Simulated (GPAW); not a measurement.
# Cost against accuracy in the optics of RbCl, part 2 of 2

Settings are changed, step by step, from a base run on RbCl. The cell comes from an older database entry, whose edges can differ from later determinations, mostly by under a per cent.

GPAW 26.7.0; DFT, PBE, plane-wave PAW (GPAW data sets), scalar-relativistic, RPA, optical limit.

So far, electronic dielectric constant ε∞, mean over x, y and z (by symmetry where fewer were run): step 3 (dielectric function, RPA) 2.20.

The database entry behind the starting cell differs from later determinations by our own check (about 0.5 % short), so it need not match the best structure at ambient conditions.

## 7. Scissors of 1.6 eV

File df.py:

```python
from gpaw.response.df import DielectricFunction

df = DielectricFunction('full.gpw', frequencies={'type': 'nonlinear', 'domega0': 0.03, 'omega2': 8},
                        ecut=50,
                        eta=0.15,
                        nbands=60,
                        eshift=1.6,
                        txt='df.txt')
for direction in ['x']:
    df.get_dielectric_function(xc='RPA', direction=direction, filename=f'df_{direction}.csv')
```

The run is started by

```
$ OMP_NUM_THREADS=1 python df.py
```

Numbers of over 12 decimals in the logs are rounded to 6 here.

What it wrote:

```text
Using integrator: PointIntegrator
NonLinearFrequencyDescriptor(from 0.000 to 70.925 eV, 507 points)
Nonperiodic BCs:  [False False False]
Using integrator: PointIntegrator
NonLinearFrequencyDescriptor(from 0.000 to 70.925 eV, 507 points)
Nonperiodic BCs:  [False False False]

Calculating chi0 body with:
    Ground state adapter containing:
    Number of spins: 1
    Number of kpoints: 729
    Number of irreducible kpoints: 35
    Number of completely occupied states: 8
    Number of partially occupied states: 8

    Linear response parametrization:
    q_c: [0.0, 0.0, 0.0]
[...]
Calculating chi0 optical extensions with:
    Ground state adapter containing:
    Number of spins: 1
    Number of kpoints: 729
    Number of irreducible kpoints: 35
    Number of completely occupied states: 8
    Number of partially occupied states: 8

    Linear response parametrization:
    Number of frequency points: 507
    Planewave cutoff: 50.0
    Number of bands: 60
    Number of planewaves: 59
    Broadening (eta): 0.15
Integrating chi0 head and wings.

Symmetries of q_c:
    Direct symmetries (Uq -> q): 48
    Indirect symmetries (TUq -> q): 0
In total 48 allowed symmetries.

35 groups of equivalent kpoints. 95.198903% reduction.

Integral kind: spectral function wings
```

It took 14 s on 1 thread of Arm Neoverse V1, shared host; peak memory 0.29 GiB.

Read-outs, printed or worked out from the files:

- electronic dielectric constant ε∞, mean over x, y and z (by symmetry where fewer were run): 2.058
- main peak of Im epsilon, first axis: 12.31 eV

The runs together. The Im ε by photon energy; read off at these points:

```csv
photon energy (eV),base run,scissors of 1.6 eV
0.00,0,0
0.50,0.00182,0.00108
1.00,0.00373,0.00220
1.50,0.00584,0.00339
2.00,0.00829,0.00469
2.50,0.0113,0.00617
3.00,0.0152,0.00789
3.50,0.0208,0.00998
4.00,0.0297,0.0126
4.50,0.0483,0.0161
5.00,0.135,0.0211
5.50,0.441,0.0290
6.00,0.700,0.0444
6.50,0.803,0.102
7.00,1.30,0.456
7.50,1.61,0.572
7.91,2.22,0.689
8.00,2.18,0.693
8.50,1.56,1.22
9.00,0.822,1.50
9.50,1.20,2.20
10.00,2.14,1.72
10.10,2.28,1.57
10.50,2.10,0.883
10.74,2.41,0.861
11.00,1.98,1.07
11.50,1.35,1.98
12.00,0.885,2.01
12.34,0.744,2.42
12.50,0.731,2.13
13.00,0.683,1.66
13.50,0.648,0.968
```

ε∞ goes from 2.20 to 2.06 and the main peak goes from 10.7 to 12.3 eV, at about the same cost with the bands' step included (this step alone took 14 s, against 14 s).

The most distinct maxima of the Im ε (base run) lie at 7.91, 10.10 and 10.74 eV, the highest at 10.7 eV. 

## 8. Scissors of 2 eV

df.py: that of step 7 with these lines changed.

```diff
@@ -6,3 +6,3 @@
                         nbands=60,
-                        eshift=1.6,
+                        eshift=2.0,
                         txt='df.txt')
```

The run is started by

```
$ OMP_NUM_THREADS=1 python df.py
```

What it wrote:

```text
Using integrator: PointIntegrator
NonLinearFrequencyDescriptor(from 0.000 to 70.925 eV, 507 points)
Nonperiodic BCs:  [False False False]
Using integrator: PointIntegrator
NonLinearFrequencyDescriptor(from 0.000 to 70.925 eV, 507 points)
Nonperiodic BCs:  [False False False]

Calculating chi0 body with:
    Ground state adapter containing:
    Number of spins: 1
    Number of kpoints: 729
    Number of irreducible kpoints: 35
    Number of completely occupied states: 8
    Number of partially occupied states: 8

    Linear response parametrization:
    q_c: [0.0, 0.0, 0.0]
[...]
Calculating chi0 optical extensions with:
    Ground state adapter containing:
    Number of spins: 1
    Number of kpoints: 729
    Number of irreducible kpoints: 35
    Number of completely occupied states: 8
    Number of partially occupied states: 8

    Linear response parametrization:
    Number of frequency points: 507
    Planewave cutoff: 50.0
    Number of bands: 60
    Number of planewaves: 59
    Broadening (eta): 0.15
Integrating chi0 head and wings.

Symmetries of q_c:
    Direct symmetries (Uq -> q): 48
    Indirect symmetries (TUq -> q): 0
In total 48 allowed symmetries.

35 groups of equivalent kpoints. 95.198903% reduction.

Integral kind: spectral function wings
```

Elapsed: 14 s, on 1 thread; peak memory 0.29 GiB.

Numbers from this step:

- electronic dielectric constant ε∞, mean over x, y and z (by symmetry where fewer were run): 2.028
- main peak of Im epsilon, first axis: 12.71 eV

The runs together. Im ε against photon energy; read off at these points:

```csv
photon energy (eV),base run,scissors of 2 eV
0.00,0,0
0.50,0.00182,9.7e-4
1.00,0.00373,0.00196
1.50,0.00584,0.00302
2.00,0.00829,0.00416
2.50,0.0113,0.00544
3.00,0.0152,0.00691
3.50,0.0208,0.00865
4.00,0.0297,0.0108
4.50,0.0483,0.0136
5.00,0.135,0.0173
5.50,0.441,0.0227
6.00,0.700,0.0315
6.50,0.803,0.0499
7.00,1.30,0.137
7.50,1.61,0.445
7.91,2.22,0.584
8.00,2.18,0.701
8.50,1.56,0.815
9.00,0.822,1.30
9.50,1.20,1.62
10.00,2.14,2.19
10.10,2.28,2.10
10.50,2.10,1.57
10.74,2.41,1.05
11.00,1.98,0.832
11.50,1.35,1.21
12.00,0.885,2.15
12.50,0.731,2.11
12.75,0.703,2.42
13.00,0.683,2.00
13.50,0.648,1.38
```

ε∞ goes from 2.20 to 2.03 and the main peak goes from 10.7 to 12.7 eV, at about the same cost with the bands' step included (this step alone took 14 s, against 14 s).

## 9. Runs side by side

Times include the step that made the bands; memory is that of the last step alone.

Times are for 1 thread of Arm Neoverse V1, shared host. The runs compared:

```csv
no.,run,"electronic dielectric constant ε∞, mean over x, y and z (by symmetry where fewer were run)","main peak of Im epsilon, first axis (eV)",time,memory (GiB)
1,"dielectric function, RPA",2.198,10.71,2.2 min,0.29
2,scissors of 0.4 eV,2.159,11.11,2.2 min,0.29
3,scissors of 0.8 eV,2.123,11.51,2.2 min,0.29
4,scissors of 1.2 eV,2.089,11.91,2.2 min,0.29
5,scissors of 1.6 eV,2.058,12.31,2.2 min,0.29
6,scissors of 2 eV,2.028,12.71,2.2 min,0.29
```

## 10. Outcome

```yaml
electronic_dielectric_constant_eps_infinity_mean_over_x_y_and_z_by_symmetry_where_fewer_were_run_rpa: 2.20
main_peak_of_im_epsilon_first_axis: 10.7 eV
```

ε∞ moves most in “scissors of 2 eV” (-8 %), “scissors of 1.6 eV” (-6 %) and “scissors of 1.2 eV” (-5 %). On the mesh the gap is 5.05 eV and the least direct gap 5.05 eV. Across the runs of step 9 the electronic dielectric constant ε∞, mean over x, y and z (by symmetry where fewer were run) runs from 2.03 (scissors of 2 eV) to 2.20 (dielectric function, RPA). Excitons and phonon-assisted transitions are missing; PBE gaps are as a rule too small, which pulls the onset down and ε∞ up. The sum runs over mesh points, so small or evenly spaced maxima can still be ripples of the mesh.

[Machine, clock and banner lines and Python warnings are left out of the logs.]

[Logs are printed without paths, hosts, clocks, repeated set-up lines and the standing remarks that a program may print on its own settings, such as how far it seeks lower states.]

[Hosts, paths, dates, database ids (printed as entryN), source tags and the programs' standing remarks are cut or masked in the printed files.]
